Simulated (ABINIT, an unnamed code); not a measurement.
# Do two plane-wave codes agree on Li2HN (R3m)?, part 2 of 2

At matched settings, how closely do two programs agree for Li2HN (R3m)?

ABINIT 10.8.3.22 (patched build) and the unnamed code; PBEsol and many-body steps on it, plane waves. Known limits of the many-body steps: not at the basis limit; coarse k mesh.

So far. Step 3 (Screening, 4×4×4 mesh, 37 bands, screening to 114.3 eV): Local fields lower ε∞ by 12 %. On a Γ-centred mesh this coarse the value itself is usually too large, while a short band sum pulls it down. Step 4 (ABINIT, norm-conserving, Godby-Needs plasmon pole): The gap on the mesh goes from 2.41 eV to 3.94 eV, a correction of +1.53 eV.

**6. ABINIT, norm-conserving, contour deformation**

This step: G0W0 on PBEsol, plane waves, norm-conserving pseudopotentials.

run.abi

```
acell 3*1.0 Angstrom
rprim 
  1.801550854310 1.040125870694 3.032341226900
  -1.801550854310 1.040125870694 3.032341226900
  0.000000000000 -2.080251741389 3.032341226900
ntypat 3
znucl 3 1 7
natom 4
typat 1 1 2 3
xred 
  0.282210000000 0.282210000000 0.282210000000
  0.747246000000 0.747246000000 0.747246000000
  0.088517000000 0.088517000000 0.088517000000
  0.975026000000 0.975026000000 0.975026000000
pp_dirpath "pseudos"
pseudos "Li.upf, H.upf, N.upf"
ecut 36
ngkpt 4 4 4
nshiftk 1
shiftk 0 0 0
kptopt 1
chksymbreak 0
istwfk *1
occopt 1
irdwfk 1
optdriver 4
nband 37
gwcalctyp 2
ecutsigx 36
symsigma 1
nkptgw 1
kptgw 
  0.0000000000 0.0000000000 0.0000000000
bdgw 
  5 8
ecuteps 4.2
irdscr 1
indata_prefix "in"
outdata_prefix "out"
tmpdata_prefix "tmp"
```

Started as:

```console
$ abinit run.abi > log
```

Numbers of over 12 decimals in the logs are rounded to 6 here.

The program printed:

```text
.Version 10.8.3.22 of ABINIT. v10.8.2 released Aug 2026.

 Symmetries : space group R3 m (#160); Bravais hR (rhombohedral)
[... echo of the input left out ...]
== DATASET  1 ==================================================================
-   mpi_nproc: 1, omp_nthreads: -1 (-1 if OMP is not activated)

--- !DatasetInfo
iteration_state: {dtset: 1, }
dimensions: {natom: 4, nkpt: 13, mband: 37, nsppol: 1, nspinor: 1, nspden: 1, mpw: 2393, }
cutoff_energies: {ecut:  36.0, pawecutdg:  -1.0, }
electrons: {nelect:   1.20000000E+01, charge:   0.00000000E+00, occopt:   1.00000000E+00, tsmear:   1.00000000E-02, }

 SIGMA: Calculation of the GW corrections

 Based on a program developped by R.W. Godby, V. Olevano, G. Onida, and L. Reining.
 Incorporated in ABINIT by V. Olevano, G.-M. Rignanese, and M. Torrent.
.Using double precision arithmetic ; gwpc =  8

[... cell and pseudopotentials left out ...]
--------------------------------------------------------------------------------

 ==== K-mesh for the wavefunctions ====
 Number of points in the irreducible wedge :    13
[... list of points left out ...]
 Together with  6 symmetry operations and time-reversal symmetry
 yields    64 points in the full Brillouin Zone.

 ==== Q-mesh for screening function ====
 Number of points in the irreducible wedge :    13
[... list of points left out ...]
 Together with  6 symmetry operations and time-reversal symmetry
 yields    64 points in the full Brillouin Zone.

 vcoul_init : cutoff-mode = AUXILIARY_FUNCTION
 q-points for optical limit:   1
     1)      0.000010    0.000020    0.000030
 setmesh: FFT mesh size selected  =    40x   40x   40
          total number of points  =        64000

 Number of electrons calculated from density =   12.0000; Expected =   12.0000
[...]
number of symmetry operations                       6
 number of k-points in BZ                           64
 number of q-points in BZ                           64
 number of frequencies for dSigma/dE                 9
 frequency step for dSigma/dE [eV]                0.25
 number of omega for Sigma on real axis              0
 max omega for Sigma on real axis  [eV]           0.00
 zcut for avoiding poles [eV]                     0.10

 EPSILON^-1 parameters (SCR file):
 dimension of the eps^-1 matrix on file            101
 dimension of the eps^-1 matrix used               101
 number of plane-waves for wavefunctions          2373
 number of bands                                    37
 number of q-points in IBZ                          13
 number of frequencies                              24
 number of real frequencies                         16
 number of imag frequencies                          8

 matrix elements of self-energy operator (all in [eV])

 Perturbative Calculation

--- !SelfEnergy_ee
iteration_state: {dtset: 1, }
kpoint     : [   0.000,    0.000,    0.000, ]
spin       : 1
KS_gap     :    2.408
QP_gap     :    3.968
Delta_QP_KS:    1.560
data: !SigmaeeData |
     Band     E0 <VxcDFT>   SigX SigC(E0)      Z dSigC/dE  Sig(E)    E-E0       E
        5   1.344 -15.942 -19.982   3.273   0.751  -0.332 -16.518  -0.576   0.768
        5   0.000   0.000   0.000   0.000   0.000   0.000   0.000   0.000   0.000
        6   1.344 -15.942 -19.982   3.273   0.751  -0.332 -16.518  -0.576   0.768
[...]
8   8.129  -9.332  -4.079  -3.678   0.799  -0.252  -8.074   1.257   9.386
        8   0.000   0.000   0.000  -0.002   0.000   0.000  -0.002  -0.002  -0.002

== END DATASET(S) ==============================================================
================================================================================

 -outvars: echo values of variables after computation  --------
           etotal      0.0000000000E+00
            nband          37
             nkpt          13
          spgroup         160
 [... the other variables as echoed above ...]

 Calculation completed.
```

Numbers from this step:

| Property | Result |
| --- | --- |
| G0W0 gap on the points computed | 3.969 eV |
| starting gap on the mesh | 2.408 eV |
| k of the valence top | 0, 0, 0 |
| k of the conduction bottom | 0, 0, 0 |
| Z at the valence top | 0.751 |
| Z at the conduction bottom | 0.804 |
| least direct G0W0 gap on the computed points | 3.969 eV |

Against G0W0 in ABINIT (4×4×4 mesh, 37 bands, screening to 114.3 eV, Godby-Needs plasmon pole), the gap moves by +0.033 eV.

**7. The unnamed code, norm-conserving, Godby-Needs plasmon pole**

This step: unnamed code; G0W0 on PBEsol, plane waves, norm-conserving pseudopotentials.

Now the one-shot GW correction: screening in the RPA, then the self-energy of the levels asked for.

input.yaml

```yaml
crystal:
  lattice:
    - [1.8015508543, 1.0401258707, 3.0323412269]
    - [-1.8015508543, 1.0401258707, 3.0323412269]
    - [0.0, -2.0802517414, 3.0323412269]
  atoms:
    - { symbol: Li, position: [0.28221, 0.28221, 0.28221] }
    - { symbol: Li, position: [0.747246, 0.747246, 0.747246] }
    - { symbol: H, position: [0.088517, 0.088517, 0.088517] }
    - { symbol: "N", position: [0.975026, 0.975026, 0.975026] }
kpoints:
  mp_grid: { grid: [4, 4, 4] }
hamiltonian:
  xc: pbesol
  pseudopotentials: { kind: nc, accuracy: standard }
scf:
  occupations: { method: fixed }
gw:
  n_empty_bands: 31
  ecut_chi: 114.29
  qp_bands: [v2, c2]
  qp_kpoints: [[0.0, 0.0, 0.0]]
  screening: { model: godby_needs }
  pair_densities: pseudo
  plasmon_pole_fit_frequency: 22.0301
basis:
  ecutwfc: 979.61
```

Started as:

```console
$ dft run input.yaml --threads 1 --pin off --max-ram 2764MiB --backend cpu --events-out ev --progress --plain --runs-dir out
```

The program printed:

```text
Warning: basis.ecutwfc = 979.61 eV is below the records' recommended 1142.878222 eV, and the density's cutoff is lower with it unless basis.ecutrho_ratio is high enough to keep the records' density cutoff: compare with a run at a higher cutoff
Engine: dft, x86_64-unknown-linux-gnu
Pseudopotentials: kind: nc
Pseudopotential: Li, nc, valence charge 3, recommended cutoff 1006.821291 eV (normal), Li.nc.paw (PseudoDojo's, or run here from an input of PseudoDojo's; its table is named by hamiltonian.pseudopotentials.accuracy)
Pseudopotential: H, nc, valence charge 1, recommended cutoff 979.609905 eV (normal), H.nc.paw (PseudoDojo's, or run here from an input of PseudoDojo's; its table is named by hamiltonian.pseudopotentials.accuracy)
Pseudopotential: N, nc, valence charge 5, recommended cutoff 1142.878222 eV (normal), N.nc.paw (PseudoDojo's, or run here from an input of PseudoDojo's; its table is named by hamiltonian.pseudopotentials.accuracy)
Functional definition: PBEsol
  exchange = pbesol_x
  correlation = pbesol_c
Crystal: 4 atoms, lattice volume = 34.093 Å³
Basis set: ecut = 979.61 eV, 2373 PW (Γ)
Bands: 10, of which v1, the nominal top of the filled ones, is band 6 counted from 1 (5 counted from 0)
Symmetry: 6 space group operations
Space group: R3m (ITA 160), of the structure as read, at distance tolerance 3.2e-5 Å
k-points: 13 of 64 (time reversal used)
Non-local potential: Li, projectors of the file, l = 0: 2, l = 1: 2
Non-local potential: H, projectors of the file, l = 0: 2, l = 1: 1
Non-local potential: N, projectors of the file, l = 0: 2, l = 1: 2
Initial density: superposition of atomic densities (chi_scale 0.1, normalization cell, long waves kept (reshape's long-wave potential 0.00 eV rms))
Initial wavefunctions: pseudopotential atomic-orbital guess
Functional: x = pbesol(κ = 0.804, μ = 0.123457), c = pbesol(β = 0.046)
SCF iter   1: F=—  HF=-688.638581 eV  |F-HF|=—  |Δ(HF+E_count)|=         —  Δρ=7.36e-2  dr2=2.19e0  ethr=3.10e-3  ⟨swp⟩=6.0  Hψ=799  notcnv=0  defer=25
preconditioner: auto → none  [insulator: Δε(μ)=3.429 eV  Ē_g=13.403 eV  n_scr=8 (ndim 8)  ℏωp=18.0 eV  f_vac=0.000  ε∞_Penn≈2.8]
SCF iter   2: F=—  HF=-688.231801 eV  |F-HF|=—  |Δ(HF+E_count)|=   4.07e-1  Δρ=5.43e-2  dr2=7.08e-1  ethr=3.10e-3  ⟨swp⟩=3.0  Hψ=342  notcnv=0  defer=25
SCF iter   3: F=—  HF=-688.069156 eV  |F-HF|=—  |Δ(HF+E_count)|=   1.63e-1  Δρ=1.79e-2  dr2=7.93e-2  ethr=3.10e-3  ⟨swp⟩=2.6  Hψ=217  notcnv=0  defer=18
SCF iter   4: F=—  HF=-688.055392 eV  |F-HF|=—  |Δ(HF+E_count)|=   1.38e-2  Δρ=2.61e-3  dr2=2.40e-3  ethr=6.61e-4  ⟨swp⟩=2.1  Hψ=175  notcnv=0  defer=26
SCF iter   5: F=—  HF=-688.055560 eV  |F-HF|=—  |Δ(HF+E_count)|=   1.68e-4  Δρ=5.63e-4  dr2=4.22e-5  ethr=2.00e-5  ⟨swp⟩=2.8  Hψ=232  notcnv=0  defer=26
SCF iter   6: F=—  HF=-688.055574 eV  |F-HF|=—  |Δ(HF+E_count)|=   1.46e-5  Δρ=8.87e-5  dr2=1.19e-6  ethr=3.52e-7  ⟨swp⟩=2.1  Hψ=161  notcnv=0  defer=6
SCF iter   7: F=-688.055575 eV  HF=-688.055575 eV  |F-HF|=4.16e-8  |Δ(HF+E_count)|=   3.41e-7  Δρ=2.20e-5  dr2=9.73e-8  ethr=8.33e-10  ⟨swp⟩=5.4  Hψ=560  notcnv=0
SCF 1 converged in 7 iterations: F = -688.055575 eV  dr2 = 9.73e-8
NSCF: frozen V_eff on 13 k-points
G₀W₀ screening: q 1/13
[... further progress lines ...]
NSCF: frozen V_eff on 1 k-points
NSCF: frozen V_eff on 1 k-points
[...]
SCF converged after 7 iterations
Free energy (F): -688.055575 eV
Harris-Foulkes:  -688.055575 eV  (|F-HF|=4.16e-8)
Internal energy: -688.055575 eV  (E = F + TS)
E sigma→0 (E₀):  -688.055575 eV
Fermi energy:    2.633636 eV
--- Per-component energies (eV) ---
  E_band       = -185.521578
  E_kinetic    = 490.974266
  E_local      = -512.462963  (includes V_loc(G=0)·N_el)
  E_nonlocal   = -275.602710
  E_hartree    = 166.649592
  E_xc         = -182.310669
  E_vxc        = -221.732400  (∫ρ·V_xc dr)
  E_ewald      = -375.303091
  E_smearing   = -0.000000  (= −TS)
  E_closure    = 0.000000  (closes the sum)
  Σ components = -688.055575   (vs F -688.055575, Δ=0.00e0)
--- Band table (eV; the first three rows and the last of 13) ---
  k-point 0: bands = ["-41.4923", "-40.9841", "-11.4850", "-0.6986", "2.6336", "2.6336", "5.0375", "9.4120", "11.0552", "11.0552"]
  k-point 1: bands = ["-41.4852", "-40.9875", "-11.3490", "-1.0978", "1.2073", "2.3490", "6.2859", "9.5852", "11.2774", "11.4761"]
  k-point 2: bands = ["-41.4780", "-40.9911", "-11.1997", "-1.6016", "0.4053", "2.1056", "7.3048", "9.5737", "10.8320", "11.0750"]
  k-point 12: bands = ["-41.4819", "-40.9887", "-11.0514", "-3.2679", "2.2067", "2.2067", "8.2544", "9.8606", "11.1084", "11.1084"]
--- G₀W₀: ω_p = 22.0301 eV, 64 q-points, 31 empty bands' worth ---
  eigenvalues of the whole cell's RPA ε∞ on this k-mesh (on a slab, of 1 + 4πα/V) = 3.6185, 3.6687, 3.6687; static W/v taken at q = 0 is 0.273809
  GN-PPA: 184318/575961 pairs with Re ω̃² < 0 across q-mesh
  bands read: the sum over 37 bands ends inside a degenerate multiplet in 2 slots, whose members it reads at an even weight; the widest, k=0: bands 37 to 38 (counted from 1) at 1/2 each
    ik  band        ε_KS         Σx   Σc(E_QP)       V_xc       Z   E_QP_lin       E_QP  E_QP is
     0     5      2.6336   -20.1071     3.5427   -15.9386  0.7710     2.0044     2.0078  root
     0     6      2.6336   -20.1071     3.5427   -15.9386  0.7710     2.0044     2.0078  root
     0     7      5.0375    -5.8187    -3.4976   -10.2549  0.8163     5.9824     5.9761  root
     0     8      9.4120    -4.0806    -4.0172    -9.3326  0.8220    10.6595    10.6467  root
```

The job ended after 3.8 s (1 thread; peak memory 0.34 GiB).

This step gave:

```yaml
g0w0_gap_on_the_points_computed: 3.968 eV
starting_gap_on_the_mesh: 2.404 eV
z_at_the_valence_top: 0.7710
z_at_the_conduction_bottom: 0.8163
k_of_the_valence_top: 0, 0, 0
k_of_the_conduction_bottom: 0, 0, 0
gap_by_the_linearised_equation: 3.978 eV
```

Against G0W0 in ABINIT (4×4×4 mesh, 37 bands, screening to 114.3 eV, Godby-Needs plasmon pole), the gap moves by +0.032 eV.

**8. The unnamed code, PAW, contour deformation**

This step: G0W0 on PBEsol, plane waves, PAW.

input.yaml, as its differences from that of step 7:

```diff
@@ -14,3 +14,2 @@
   xc: pbesol
-  pseudopotentials: { kind: nc, accuracy: standard }
 scf:
@@ -22,6 +21,2 @@
   qp_kpoints: [[0.0, 0.0, 0.0]]
-  screening: { model: godby_needs }
-  pair_densities: pseudo
-  plasmon_pole_fit_frequency: 22.0301
-basis:
-  ecutwfc: 979.61
+  screening: { model: contour_deformation }
```

The program printed:

```text
[...]
Crystal: 4 atoms, lattice volume = 34.093 Å³
Basis set: ecut = 420 eV, 665 PW (Γ)
Bands: 10, of which v1, the nominal top of the filled ones, is band 6 counted from 1 (5 counted from 0)
Symmetry: 6 space group operations
[...]
k-points: 13 of 64 (time reversal used)
[...]
SCF iter   1: F=—  HF=-801.913078 eV  |F-HF|=—  |Δ(HF+E_count)|=         —  Δρ=8.48e-3  dr2=2.46e-2  ethr=1.77e-3  ⟨swp⟩=3.5  Hψ=660  notcnv=0  defer=26
[...]
SCF iter   6: F=-801.905610 eV  HF=-801.905610 eV  |F-HF|=3.21e-9  |Δ(HF+E_count)|=   3.64e-7  Δρ=4.90e-6  dr2=4.43e-9  ethr=8.33e-10  ⟨swp⟩=4.2  Hψ=498  notcnv=0
SCF 1 converged in 6 iterations: F = -801.905610 eV  dr2 = 4.43e-9
[...]
NSCF: frozen V_eff on 13 k-points
G₀W₀ screening: q 1/13
[... further progress lines ...]
[...]
SCF converged after 6 iterations
Free energy (F): -801.905610 eV
[...]
Internal energy: -801.905610 eV  (E = F + TS)
E sigma→0 (E₀):  -801.905610 eV
Fermi energy:    2.721132 eV
[...]
--- Band table (eV; the first three rows and the last of 13) ---
[...]
--- G₀W₀: contour deformation, 6 samples at zero and on the imaginary axis and 2 off it, 64 q-points, 31 empty bands' worth ---
[...]
0     5      2.7211   -20.6230     3.4925   -16.5332  0.7457     2.1168     2.1239  root
     0     6      2.7211   -20.6230     3.4925   -16.5332  0.7457     2.1168     2.1239  root
     0     7      5.1275    -6.5451    -3.5117   -10.9993  0.7967     6.0854     6.0700  root
     0     8      9.4815    -4.1465    -4.0713    -9.3909  0.7925    10.6882    10.6546  root
```

The job ended after 2.5 s (1 thread; peak memory 0.33 GiB).

This step gave:

```
G0W0 gap on the points computed : 3.946 eV
starting gap on the mesh        : 2.406 eV
Z at the valence top            : 0.7457
Z at the conduction bottom      : 0.7967
k of the valence top            : 0, 0, 0
k of the conduction bottom      : 0, 0, 0
gap by the linearised equation  : 3.969 eV
```

Against G0W0 in ABINIT (4×4×4 mesh, 37 bands, screening to 114.3 eV, contour deformation), the gap moves by −0.023 eV.

**9. The unnamed code, norm-conserving, contour deformation**

This step: G0W0 on PBEsol, plane waves, norm-conserving pseudopotentials.

input.yaml, as its differences from that of step 8:

```diff
@@ -14,2 +14,3 @@
   xc: pbesol
+  pseudopotentials: { kind: nc, accuracy: standard }
 scf:
@@ -22 +23,4 @@
   screening: { model: contour_deformation }
+  pair_densities: pseudo
+basis:
+  ecutwfc: 979.61
```

The program printed:

```text
[...]
Crystal: 4 atoms, lattice volume = 34.093 Å³
Basis set: ecut = 979.61 eV, 2373 PW (Γ)
Bands: 10, of which v1, the nominal top of the filled ones, is band 6 counted from 1 (5 counted from 0)
Symmetry: 6 space group operations
[...]
k-points: 13 of 64 (time reversal used)
[...]
E sigma→0 (E₀):  -688.055575 eV
Fermi energy:    2.633636 eV
[...]
--- Band table (eV; the first three rows and the last of 13) ---
[...]
0     5      2.6336   -20.1071     3.5371   -15.9386  0.7459     1.9941     2.0022  root
     0     6      2.6336   -20.1071     3.5371   -15.9386  0.7459     1.9941     2.0022  root
     0     7      5.0375    -5.8187    -3.5113   -10.2549  0.7963     5.9771     5.9623  root
     0     8      9.4120    -4.0806    -4.0741    -9.3326  0.7926    10.6237    10.5898  root
[key lines of the parts left out:]
SCF converged after 7 iterations
Free energy (F): -688.055575 eV
```

It took 4.1 s on 1 thread; peak memory 0.33 GiB.

Numbers from this step:

```
G0W0 gap on the points computed : 3.960 eV
starting gap on the mesh        : 2.404 eV
k of the valence top            : 0, 0, 0
k of the conduction bottom      : 0, 0, 0
gap by the linearised equation  : 3.983 eV
```

Against G0W0 in ABINIT (4×4×4 mesh, 37 bands, screening to 114.3 eV, contour deformation), the gap moves by −0.009 eV.

**10. The runs together**

Times are wall times on the hardware named with each run, good to a factor of about two.

```
                                              run   mesh  bands  screening cutoff (eV)  DFT gap (eV)  gap on the mesh (eV)  direct (eV)  ε∞ used   time
ABINIT, norm-conserving, Godby-Needs plasmon pole  4×4×4     37                  114.3         2.408                 3.936        3.936     3.63      -
     ABINIT, norm-conserving, contour deformation  4×4×4     37                  114.3         2.408                 3.969        3.969     3.65      -
unnamed code, norm-conserving, Godby-Needs plasmon pole  4×4×4     37                 114.29         2.404                 3.968            -     3.65  3.8 s
                unnamed, PAW, contour deformation  4×4×4     37                 114.29         2.406                 3.946            -     3.66  2.5 s
    unnamed, norm-conserving, contour deformation  4×4×4     37                 114.29         2.404                 3.960            -     3.65  4.1 s
```

**11. Summary of results**

| Quantity | Value |
| --- | --- |
| ABINIT, norm-conserving, Godby-Needs plasmon pole | 3.936 eV |
| ABINIT, norm-conserving, contour deformation | 3.969 eV |
| unnamed code, norm-conserving, Godby-Needs plasmon pole | 3.968 eV |
| unnamed code, PAW, contour deformation | 3.946 eV |
| unnamed code, norm-conserving, contour deformation | 3.960 eV |
| known limits | not at the basis limit; coarse k mesh |

unnamed code, norm-conserving, Godby-Needs plasmon pole lies +0.032 eV from ABINIT, norm-conserving, Godby-Needs plasmon pole; the starts differ by −0.005 eV and the shifts by +0.037 eV. The unnamed code solves the quasiparticle equation for its root while ABINIT linearises it; linearised, the unnamed code gives 3.978 eV, +0.042 eV from ABINIT. The unnamed code, PAW, contour deformation lies −0.023 eV from ABINIT, norm-conserving, contour deformation; the starts differ by −0.002 eV and the shifts by −0.021 eV. The unnamed code solves the quasiparticle equation for its root while ABINIT linearises it; linearised, the unnamed code gives 3.969 eV, −0.0004 eV from ABINIT. The unnamed code, norm-conserving, contour deformation lies −0.009 eV from ABINIT, norm-conserving, contour deformation; the starts differ by −0.005 eV and the shifts by −0.004 eV. The unnamed code solves the quasiparticle equation for its root while ABINIT linearises it; linearised, the unnamed code gives 3.983 eV, +0.014 eV from ABINIT. Rows with PAW differ in potentials and in the treatment of core-valence exchange; only pairs with norm-conserving files and the same frequency model test the programs themselves. The unnamed code builds its density on the GW mesh itself and its time holds the whole chain; ABINIT read a density from a denser mesh. Bands and cutoff are finite, so the gap is not at the basis limit. The miss can reach some tenths of an eV and take either sign; the mesh is an error of its own. In the G0W0 runs levels were corrected at 1 k point alone, so a gap called «on the mesh» is the least over those, and an edge elsewhere would be missed. The 4×4×4 mesh is coarse for this cell (its supercell is 15 Å along the shortest edge). The RPA ε∞ on it, from the PBEsol start, is 3.62 and 3.67; such meshes misread the long-range screening, most where the gap is narrow.

[Paths, hosts, dates, memory and timing lines, banners, echoed tables and standing remarks are left out of the program output.]

[Logs are printed without paths, hosts, clocks, repeated set-up lines and the standing remarks that a program may print on its own settings, such as how far it seeks lower states.]

[Runs of the session that timed out or met a known fault of the program may be left out.]

[Hosts, paths, dates, database ids (printed as entryN), source tags and the programs' standing remarks are cut or masked in the printed files.]

[G0W0 gaps are taken among the corrected bands and points alone; a level outside them can change the order at an edge.]

[Where the unnamed code stands beside ABINIT at settings called matched, ABINIT's density can come from a denser mesh and the files from another edition; pairs whose starting gaps differed by over 0.03 eV were left out, so agreement reads better than it is.]
